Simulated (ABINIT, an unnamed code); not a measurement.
# Excitons of MgO (Periclase) on ever denser meshes, part 2 of 3

Wanted: excitons and ε₂ of MgO (Periclase), with cost.

ABINIT 10.8.3 and the unnamed code; PBE and many-body steps on it, plane waves. Known limits of the many-body steps: not at the basis limit; bindings not settled in the k mesh.

So far. Step 5 (Excitons): The lowest state lies at 6.130 eV, 0.894 eV under the direct gap. Step 6 (Triplet (no exchange term)): The lowest triplet lies at 6.101 eV; without spin-orbit coupling triplets are dark, so no spectrum is read.

The database entry behind the starting cell differs from later determinations by our own check (about 0.1 % long), so it need not match the best structure at ambient conditions.

**7. Beyond Tamm-Dancoff**

Level of this step: Bethe-Salpeter equation on PBE with a scissors shift, plane waves, norm-conserving pseudopotentials (ABINIT).

Contents of run.abi:

```
acell 3*1.0 Angstrom
rprim 
  -0.000000000000 2.108500000000 2.108500000000
  2.108500000000 0.000000000000 2.108500000000
  2.108500000000 2.108500000000 0.000000000000
ntypat 2
znucl 12 8
natom 2
typat 1 2
xred 
  0.000000000000 0.000000000000 0.000000000000
  0.500000000000 0.500000000000 0.500000000000
pp_dirpath "pseudos"
pseudos "Mg.upf, O.upf"
ecut 38
ngkpt 6 6 6
nshiftk 1
shiftk 0 0 0
kptopt 1
chksymbreak 0
istwfk *1
occopt 1
irdwfk 1
optdriver 99
bs_calctype 1
mbpt_sciss 2.291 eV
bs_loband 7
nband 10
bs_exchange_term 1
bs_coulomb_term 11
bs_coupling 1
bs_algorithm 1
bs_freq_mesh 0 11 0.1 eV
zcut 0.15 eV
ecuteps 4
ecutwfn 19
inclvkb 2
irdscr 1
indata_prefix "in"
outdata_prefix "out"
tmpdata_prefix "tmp"
```

Run with:

```bash
$ OMP_NUM_THREADS=1 mpirun -n 4 abinit run.abi > log
```

Numbers of over 12 decimals in the logs are rounded to 6 here.

The log of the run:

```text
.Version 10.8.3 of ABINIT. v10.8.2 released Aug 2026.

 Symmetries : space group Fm -3 m (#225); Bravais cF (face-center cubic)
[... echo of the input left out ...]
== DATASET  1 ==================================================================
-   mpi_nproc: 4, omp_nthreads: 1 (-1 if OMP is not activated)

--- !DatasetInfo
iteration_state: {dtset: 1, }
dimensions: {natom: 2, nkpt: 16, mband: 10, nsppol: 1, nspinor: 1, nspden: 1, mpw: 531, }
cutoff_energies: {ecut:  19.0, pawecutdg:  -1.0, }
electrons: {nelect:   1.60000000E+01, charge:   0.00000000E+00, occopt:   1.00000000E+00, tsmear:   1.00000000E-02, }

 Exciton: Calculation of dielectric properties by solving the Bethe-Salpeter equation
 in frequency domain and reciprocal space on a transitions basis set.
 Based on a program developed by L. Reining, V. Olevano, F. Sottile,
 S. Albrecht, and G. Onida. Incorporated in ABINIT by M. Giantomassi.

.Using double precision arithmetic ; gwpc =  8

[... cell and pseudopotentials left out ...]
--------------------------------------------------------------------------------

 ==== K-mesh for the wavefunctions ====
 Number of points in the irreducible wedge :    16
[... list of points left out ...]
 Together with 48 symmetry operations and time-reversal symmetry
 yields   216 points in the full Brillouin Zone.

 ==== Q-mesh for the screening function ====
 Number of points in the irreducible wedge :    16
[... list of points left out ...]
 Together with 48 symmetry operations and time-reversal symmetry
 yields   216 points in the full Brillouin Zone.

 vcoul_init : cutoff-mode = AUXILIARY_FUNCTION
 q-points for optical limit:   1
     1)      0.000010    0.000020    0.000030
 setmesh: FFT mesh size selected  =    15x   15x   15
[...]
q = (  0.732254  0.000000  0.000000) [r.l.u.]
 q = (  0.000000  0.732254  0.000000) [r.l.u.]
 q = (  0.000000  0.000000  0.732254) [r.l.u.]
 q = (  0.000000  0.634151  0.634151) [r.l.u.]
 q = (  0.634151  0.000000  0.634151) [r.l.u.]
 q = (  0.634151  0.634151  0.000000) [r.l.u.]
 Number of electrons calculated from density =   15.9490; Expected =   16.0000
 average of density, n =  0.126063
 r_s =    1.2372
 omega_plasma =   34.2491 [eV]

. Writing resonant excitonic Hamiltonian on file out_BSR; file size=   0.01 [Gb].
. Writing coupling excitonic Hamiltonian on file out_BSC; file size=   0.01 [Gb].
. Direct diagonalization of the full excitonic Hamiltonian, Matrix size= 1728
. Using LAPACK sequential version to solve FHv = ev with H positive definite.
 First excitonic eigenvalue:    6.14 [eV].
 Last  excitonic eigenvalue:   17.39 [eV].

 GW  direct gap       7.02  0.00 [eV]
 EXC direct gap       6.14  0.00 [eV]
 EXC binding energy   0.88  0.00 [eV]

 Excitonic eigenvalues up to the GW energy gap [eV]
865 (  6.14  0.00)
866 (  6.14  0.00)

 Macroscopic dielectric function:
 omega [eV] <KS_RPA_nlf>  <GW_RPA_nlf>  <BSE>
   0.0000   2.4659   0.0000   2.1767   0.0000   2.4213  -0.0000
   0.1000   2.4661   0.0006   2.1768   0.0003   2.4215   0.0005
   0.2000   2.4667   0.0011   2.1770   0.0005   2.4220   0.0010
[...]
0.8000   2.4780   0.0046   2.1824   0.0022   2.4322   0.0041
   0.9000   2.4813   0.0052   2.1839   0.0024   2.4351   0.0046

 Writing KS-RPA macroscopic dielectric function without local fields to file: out_RPA_NLF_MDF
 Writing GW-RPA macroscopic dielectric function without local fields to file: out_GW_NLF_MDF
 Writing EXC Macroscopic dielectric function to file: out_EXC_MDF

== END DATASET(S) ==============================================================
================================================================================

 -outvars: echo values of variables after computation  --------
           etotal      0.0000000000E+00
            nband          10
             nkpt          16
          spgroup         225
 [... the other variables as echoed above ...]

 Calculation completed.
```

Numbers from this step:

```
direct gap of the transition levels              : 7.024 eV
transitions in the window                        : 864
lowest state                                     : 6.14 eV
binding of the lowest state below the direct gap : 0.8840 eV
Coulomb term of one mesh cell                    : 0.8454 eV
```

The binding is 1.0 times the screened Coulomb term of one mesh cell (0.85 eV), so it is not shown settled.

The lowest state lies at 6.140 eV, 0.884 eV under the direct gap.

**8. RPA with local fields (no direct term)**

Edit run.abi of step 7 so:

```diff
@@ -26,9 +26,9 @@
 mbpt_sciss 2.291 eV
-bs_loband 7
+bs_loband 6
 nband 10
 bs_exchange_term 1
-bs_coulomb_term 11
-bs_coupling 1
-bs_algorithm 1
-bs_freq_mesh 0 11 0.1 eV
+bs_coulomb_term 0
+bs_coupling 0
+bs_algorithm 2
+bs_freq_mesh 0 13 0.1 eV
 zcut 0.15 eV
@@ -38,2 +38,4 @@
 irdscr 1
+bs_haydock_niter 300
+bs_haydock_tol -0.02 0
 indata_prefix "in"
```

The log of the run:

```text
.Version 10.8.3 of ABINIT. v10.8.2 released Aug 2026.

 Symmetries : space group Fm -3 m (#225); Bravais cF (face-center cubic)
[... echo of the input left out ...]
== DATASET  1 ==================================================================
-   mpi_nproc: 4, omp_nthreads: 1 (-1 if OMP is not activated)

--- !DatasetInfo
iteration_state: {dtset: 1, }
dimensions: {natom: 2, nkpt: 16, mband: 10, nsppol: 1, nspinor: 1, nspden: 1, mpw: 531, }
cutoff_energies: {ecut:  19.0, pawecutdg:  -1.0, }
[...]
0.1000   2.6024   0.0006   2.2887   0.0003   1.4108   0.0032
   0.2000   2.6031   0.0012   2.2890   0.0006   1.4108   0.0065
[...]
0.8000   2.6155   0.0050   2.2948   0.0023   1.4108   0.0262
   0.9000   2.6190   0.0057   2.2965   0.0026   1.4108   0.0296

== END DATASET(S) ==============================================================
================================================================================

 -outvars: echo values of variables after computation  --------
           etotal      0.0000000000E+00
            nband          10
             nkpt          16
          spgroup         225
 [... the other variables as echoed above ...]

 Calculation completed.
```

This step gave:

* direct gap of the transition levels: 7.024 eV
* transitions in the window: 1296

**9. Dielectric constant by perturbation theory**

This step: unnamed code; DFT, PBE, linear response to an electric field, plane waves, PAW.

The response to a uniform field gives ε∞, a yardstick for the screening that GW builds on its mesh.

Contents of input.yaml:

```yaml
crystal:
  lattice:
    - [0.0, 2.1085, 2.1085]
    - [2.1085, 0.0, 2.1085]
    - [2.1085, 2.1085, 0.0]
  atoms:
    - { symbol: Mg, position: [0.0, 0.0, 0.0] }
    - { symbol: O, position: [0.5, 0.5, 0.5] }
kpoints:
  mp_grid: { grid: [8, 8, 8] }
hamiltonian:
  xc: pbe
scf:
  occupations: { method: fixed }
dielectric: {}
```

Run with:

```bash
$ dft run input.yaml --threads 4 --pin off --max-ram 14745MiB --backend cpu --events-out ev --progress --plain --runs-dir out
```

The log of the run:

```text
Engine: dft, aarch64-unknown-linux-gnu
Pseudopotentials: kind: paw
Pseudopotential: Mg, paw, valence charge 10, recommended cutoff 420 eV (normal), Mg.paw
Pseudopotential: O, paw, valence charge 6, recommended cutoff 420 eV (normal), O.paw
Functional definition: PBE
  parameter kappa = 0.804
  parameter beta = 0.066725
  exchange = pbe_x(kappa = kappa, mu = beta*pi^2/3)
  correlation = pbe_c(beta = beta)
[...]
site 0:
         1.98692    0.00000    0.00000
         0.00000    1.98692    0.00000
         0.00000    0.00000    1.98692
    site 1:
        -1.98692   -0.00000   -0.00000
        -0.00000   -1.98692   -0.00000
        -0.00000   -0.00000   -1.98692
  Z* charge neutrality: 7.845e-4 e pre-enforcement
  solved inside a basis spanned on kpoints, on 8×8×8 k-points, its susceptibility summed on 12×12×12: ε∞ is read to err by 7.0e-3, Z* by 1.1e-2 e (field_mesh: kpoints solves on kpoints); Z* is corrected for what the basis lacks
[key lines of the parts left out:]
SCF converged after 7 iterations
Free energy (F): -2494.132682 eV
Fermi energy:    8.091483 eV
```

Elapsed: 5.3 s, on 4 threads; peak memory 0.36 GiB.

The field response gives a mean ε∞ of 3.21, which the model screening below takes as its input.

**10. Model screening**

This step: ABINIT 10.8.3; Bethe-Salpeter equation on PBE with a scissors shift, plane waves, norm-conserving pseudopotentials.

Edit run.abi of step 8 so:

```diff
@@ -29,3 +29,3 @@
 bs_exchange_term 1
-bs_coulomb_term 0
+bs_coulomb_term 21
 bs_coupling 0
@@ -37,3 +37,4 @@
 inclvkb 2
-irdscr 1
+mdf_epsinf 3.21
+irdden 1
 bs_haydock_niter 300
```

Run with:

```bash
$ OMP_NUM_THREADS=1 mpirun -n 4 abinit run.abi > log
```

The log of the run:

```text
.Version 10.8.3 of ABINIT. v10.8.2 released Aug 2026.

 Symmetries : space group Fm -3 m (#225); Bravais cF (face-center cubic)
[... echo of the input left out ...]
== DATASET  1 ==================================================================
-   mpi_nproc: 4, omp_nthreads: 1 (-1 if OMP is not activated)

--- !DatasetInfo
iteration_state: {dtset: 1, }
dimensions: {natom: 2, nkpt: 16, mband: 10, nsppol: 1, nspinor: 1, nspden: 1, mpw: 531, }
cutoff_energies: {ecut:  19.0, pawecutdg:  -1.0, }
[...]
0.1000   2.6024   0.0006   2.2887   0.0003   2.5591   0.0005
   0.2000   2.6031   0.0012   2.2890   0.0006   2.5596   0.0011
[...]
0.8000   2.6155   0.0050   2.2948   0.0023   2.5707   0.0045
   0.9000   2.6190   0.0057   2.2965   0.0026   2.5739   0.0051

== END DATASET(S) ==============================================================
================================================================================

 -outvars: echo values of variables after computation  --------
           etotal      0.0000000000E+00
            nband          10
             nkpt          16
          spgroup         225
 [... the other variables as echoed above ...]

 Calculation completed.
```

Numbers from this step:

```
direct gap of the transition levels : 7.024 eV
transitions in the window           : 1296
Coulomb term of one mesh cell       : 0.7996 eV
```

The ε₂ has structure finer than the step of the table below, so its rows give means over 0.5 eV, whole bins alone (the curve runs from 0 to 13 eV). Peaks (eV: height): BSE 6.20: 2.82, 7.50: 8.10, 8.40: 2.28, 9.30: 6.62, 11.00: 4.06, 12.40: 5.27; no electron-hole interaction 7.00: 1.05, 8.60: 3.36, 9.30: 1.90, 10.40: 3.72, 11.30: 4.11, 12.10: 4.75, 12.80: 3.75; Kohn-Sham, no shift 6.30: 3.32, 8.10: 3.68, 9.00: 4.09, 9.80: 4.76, 10.50: 3.77, 11.00: 6.99, 12.70: 3.68.

Mean over the three Cartesian directions of q; broadening 0.15 eV; transition window only. Limits: finite bands, cutoff and mesh; exciton not shown settled in the k mesh. Table of ε₂ by photon energy; means over each step:

```csv
photon energy (eV),BSE,no electron-hole interaction,"Kohn-Sham, no shift"
0.5,0.00279,0.00146,0.00310
1.0,0.00570,0.00294,0.00640
1.5,0.00887,0.00454,0.0101
2.0,0.0126,0.00625,0.0145
2.5,0.0170,0.00820,0.0203
3.0,0.0226,0.0104,0.0286
3.5,0.0301,0.0131,0.0434
4.0,0.0412,0.0164,0.0845
4.5,0.0596,0.0208,0.465
5.0,0.0970,0.0269,0.444
5.5,0.222,0.0368,0.222
6.0,1.44,0.0573,1.02
6.5,0.991,0.145,1.81
7.0,0.972,0.673,1.31
7.5,5.11,0.237,0.805
8.0,1.48,0.327,2.72
8.5,1.71,1.95,2.58
9.0,3.03,1.22,3.17
9.5,3.95,1.08,3.27
10.0,2.21,1.31,3.08
10.5,2.18,3.00,3.22
11.0,3.03,2.70,5.26
11.5,2.04,2.98,3.09
12.0,3.21,3.97,3.01
12.5,3.96,2.73,3.40
```

**11. Empty states on the mesh, 8×8×8 mesh, 22 bands**

This step: DFT, PBE, plane waves, norm-conserving pseudopotentials.

Contents of run.abi:

```
acell 3*1.0 Angstrom
rprim 
  -0.000000000000 2.108500000000 2.108500000000
  2.108500000000 0.000000000000 2.108500000000
  2.108500000000 2.108500000000 0.000000000000
ntypat 2
znucl 12 8
natom 2
typat 1 2
xred 
  0.000000000000 0.000000000000 0.000000000000
  0.500000000000 0.500000000000 0.500000000000
pp_dirpath "pseudos"
pseudos "Mg.upf, O.upf"
ecut 38
ngkpt 8 8 8
nshiftk 1
shiftk 0.11 0.21 0.31
kptopt 3
chksymbreak 0
iscf -2
irdden 1
istwfk *1
nband 22
nbdbuf 4
tolwfr 1e-09
nstep 60
prtvol 0
indata_prefix "in"
outdata_prefix "out"
tmpdata_prefix "tmp"
```

The log of the run:

```text
.Version 10.8.3 of ABINIT. v10.8.2 released Aug 2026.

 Symmetries : space group Fm -3 m (#225); Bravais cF (face-center cubic)
[... echo of the input left out ...]
== DATASET  1 ==================================================================
-   mpi_nproc: 4, omp_nthreads: 1 (-1 if OMP is not activated)

--- !DatasetInfo
iteration_state: {dtset: 1, }
dimensions: {natom: 2, nkpt: 512, mband: 22, nsppol: 1, nspinor: 1, nspden: 1, mpw: 1428, }
cutoff_energies: {ecut:  38.0, pawecutdg:  -1.0, }
[...]
-2.48723   -1.26535   -1.26532   -1.26531   -0.45809    0.16970    0.17199    0.17220
   0.34931    0.75055    0.75922    0.75923    0.90614    0.96175    0.96965    1.06531
   1.06581    1.07284    1.56635    1.57685    1.57790    1.61416
 prteigrs : prtvol=0 or 1, do not print more k-points.

== END DATASET(S) ==============================================================
================================================================================

 -outvars: echo values of variables after computation  --------
            nband          22
             nkpt         512
          spgroup         225
 [... the other variables as echoed above ...]

 Calculation completed.
```

Numbers from this step:

```yaml
gap: 4.819 eV
k_of_the_valence_top: 0.0138, 0.0263, 0.0388
k_of_the_conduction_bottom: 0.0138, 0.0263, 0.0388
least_direct_gap: 4.819 eV
k_points_computed: 512
lowest_point_of_the_top_converged_band_above_the_valence_top: 24.51 eV
```

On this mesh the gap is 4.819 eV.

**12. Denser, shifted k mesh (8×8×8)**

This step: Bethe-Salpeter equation on PBE with a scissors shift, plane waves, norm-conserving pseudopotentials.

Edit run.abi of step 11 so:

```diff
@@ -20,10 +20,23 @@
 chksymbreak 0
-iscf -2
+istwfk *1
+occopt 1
+irdwfk 1
+optdriver 99
+bs_calctype 1
+mbpt_sciss 2.291 eV
+bs_loband 6
+nband 10
+bs_exchange_term 1
+bs_coulomb_term 21
+bs_coupling 0
+bs_algorithm 2
+bs_freq_mesh 0 13 0.1 eV
+zcut 0.15 eV
+ecuteps 3
+ecutwfn 19
+inclvkb 2
+mdf_epsinf 3.21
 irdden 1
-istwfk *1
-nband 22
-nbdbuf 4
-tolwfr 1e-09
-nstep 60
-prtvol 0
+bs_haydock_niter 300
+bs_haydock_tol -0.02 0
 indata_prefix "in"
```

The log of the run:

```text
.Version 10.8.3 of ABINIT. v10.8.2 released Aug 2026.

 Symmetries : space group Fm -3 m (#225); Bravais cF (face-center cubic)
[... echo of the input left out ...]
== DATASET  1 ==================================================================
-   mpi_nproc: 4, omp_nthreads: 1 (-1 if OMP is not activated)

--- !DatasetInfo
iteration_state: {dtset: 1, }
dimensions: {natom: 2, nkpt: 512, mband: 10, nsppol: 1, nspinor: 1, nspden: 1, mpw: 531, }
cutoff_energies: {ecut:  19.0, pawecutdg:  -1.0, }
[...]
0.1000   2.5902   0.0006   2.2808   0.0003   2.6246   0.0006
   0.2000   2.5908   0.0012   2.2811   0.0006   2.6252   0.0012
[...]
0.8000   2.6028   0.0048   2.2868   0.0023   2.6375   0.0050
   0.9000   2.6062   0.0055   2.2884   0.0026   2.6410   0.0056

== END DATASET(S) ==============================================================
================================================================================

 -outvars: echo values of variables after computation  --------
           etotal      0.0000000000E+00
            nband          10
             nkpt         512
          spgroup         225
 [... the other variables as echoed above ...]

 Calculation completed.
```

This step gave:

```yaml
direct_gap_of_the_transition_levels: 7.110 eV
transitions_in_the_window: 3072
coulomb_term_of_one_mesh_cell: 0.5997 eV
```

The ε₂ has structure finer than the step of the table below, so its rows give means over 0.25 eV, whole bins alone (the curve runs from 0 to 13 eV). Peaks (eV: height): BSE 6.500: 3.21, 7.000: 4.57, 8.600: 3.72, 9.700: 4.60, 12.000: 6.04; no electron-hole interaction 11.600: 3.63; Kohn-Sham, no shift 9.300: 3.63, 10.900: 5.13.

Mean over the three Cartesian directions of q; broadening 0.15 eV; transition window only. Limits: finite bands, cutoff and mesh; exciton not shown settled in the k mesh. Table of ε₂ by photon energy; means over each step:

```csv
photon energy (eV),BSE,no electron-hole interaction,"Kohn-Sham, no shift"
0.25,0.00151,7.3e-4,0.00150
0.50,0.00309,0.00140,0.00300
0.75,0.00465,0.00215,0.00453
1.00,0.00630,0.0029,0.00613
1.25,0.00803,0.00365,0.00785
1.50,0.00983,0.00442,0.00963
1.75,0.0118,0.00526,0.0116
2.00,0.0139,0.00613,0.0138
2.25,0.0162,0.00701,0.0162
2.50,0.0187,0.00800,0.0190
2.75,0.0216,0.00901,0.0222
3.00,0.0249,0.0101,0.0261
3.25,0.0287,0.0114,0.0308
3.50,0.0332,0.0127,0.0371
3.75,0.0385,0.0141,0.0457
4.00,0.0450,0.0158,0.0591
4.25,0.0531,0.0176,0.0841
4.50,0.0635,0.0198,0.157
4.75,0.0774,0.0222,0.399
5.00,0.0969,0.0252,0.394
5.25,0.126,0.0288,0.439
5.50,0.174,0.0332,0.797
5.75,0.265,0.0390,1.04
6.00,0.506,0.0470,1.17
6.25,1.50,0.0591,1.03
6.50,2.77,0.0812,0.925
6.75,2.17,0.139,1.03
7.00,3.90,0.355,1.30
7.25,3.35,0.425,1.70
7.50,2.72,0.398,1.80
7.75,2.10,0.748,1.77
8.00,2.35,1.01,1.66
8.25,3.22,1.16,2.23
8.50,3.51,1.07,2.92
8.75,3.44,0.917,3.06
9.00,3.04,1.02,3.35
9.25,2.89,1.22,3.53
9.50,3.61,1.67,3.18
9.75,4.18,1.79,2.74
10.00,2.84,1.80,2.67
10.25,1.99,1.64,3.00
10.50,2.02,2.11,3.62
10.75,1.99,2.83,4.40
11.00,1.78,3.06,4.83
11.25,1.97,3.29,3.94
11.50,2.59,3.52,4.01
11.75,4.17,3.28,4.30
12.00,5.49,2.80,3.82
12.25,3.45,2.65,3.21
12.50,2.46,2.93,2.87
12.75,2.02,3.52,2.69
```

**13. Empty states on the mesh, 12×12×12 mesh, 22 bands**

This step: DFT, PBE, plane waves, norm-conserving pseudopotentials.

Contents of run.abi:

```
acell 3*1.0 Angstrom
rprim 
  -0.000000000000 2.108500000000 2.108500000000
  2.108500000000 0.000000000000 2.108500000000
  2.108500000000 2.108500000000 0.000000000000
ntypat 2
znucl 12 8
natom 2
typat 1 2
xred 
  0.000000000000 0.000000000000 0.000000000000
  0.500000000000 0.500000000000 0.500000000000
pp_dirpath "pseudos"
pseudos "Mg.upf, O.upf"
ecut 38
ngkpt 12 12 12
nshiftk 1
shiftk 0.11 0.21 0.31
kptopt 3
chksymbreak 0
iscf -2
irdden 1
istwfk *1
nband 22
nbdbuf 4
tolwfr 1e-09
nstep 60
prtvol 0
indata_prefix "in"
outdata_prefix "out"
tmpdata_prefix "tmp"
```

The log of the run:

```text
.Version 10.8.3 of ABINIT. v10.8.2 released Aug 2026.

 Symmetries : space group Fm -3 m (#225); Bravais cF (face-center cubic)
[... echo of the input left out ...]
== DATASET  1 ==================================================================
-   mpi_nproc: 4, omp_nthreads: 1 (-1 if OMP is not activated)

--- !DatasetInfo
iteration_state: {dtset: 1, }
dimensions: {natom: 2, nkpt: 1728, mband: 22, nsppol: 1, nspinor: 1, nspden: 1, mpw: 1429, }
cutoff_energies: {ecut:  38.0, pawecutdg:  -1.0, }
[...]
-2.48723   -1.26532   -1.26531   -1.26531   -0.45834    0.17123    0.17226    0.17235
   0.34771    0.75467    0.75866    0.75866    0.90090    0.96638    0.97008    1.06448
   1.06471    1.06802    1.57196    1.57759    1.57805    1.60839
 prteigrs : prtvol=0 or 1, do not print more k-points.

== END DATASET(S) ==============================================================
================================================================================

 -outvars: echo values of variables after computation  --------
            nband          22
             nkpt        1728
          spgroup         225
 [... the other variables as echoed above ...]

 Calculation completed.
```

This step gave:

- gap: 4.772 eV
- k of the valence top: 0.0092, 0.0175, 0.0258
- k of the conduction bottom: 0.0092, 0.0175, 0.0258
- least direct gap: 4.772 eV
- k points computed: 1728
- lowest point of the top converged band, above the valence top: 24.37 eV

On this mesh the gap is 4.772 eV.

(Continued in part 3 of 3.)

[Paths, hosts, dates, memory and timing lines, banners, echoed tables and standing remarks are left out of the program output.]

[Logs are printed without paths, hosts, clocks, repeated set-up lines and the standing remarks that a program may print on its own settings, such as how far it seeks lower states.]

[Runs of the session that timed out or met a known fault of the program may be left out.]

[Hosts, paths, dates, database ids (printed as entryN), source tags and the programs' standing remarks are cut or masked in the printed files.]

[G0W0 gaps are taken among the corrected bands and points alone; a level outside them can change the order at an edge.]

[Where the unnamed code stands beside ABINIT at settings called matched, ABINIT's density can come from a denser mesh and the files from another edition; pairs whose starting gaps differed by over 0.03 eV were left out, so agreement reads better than it is.]
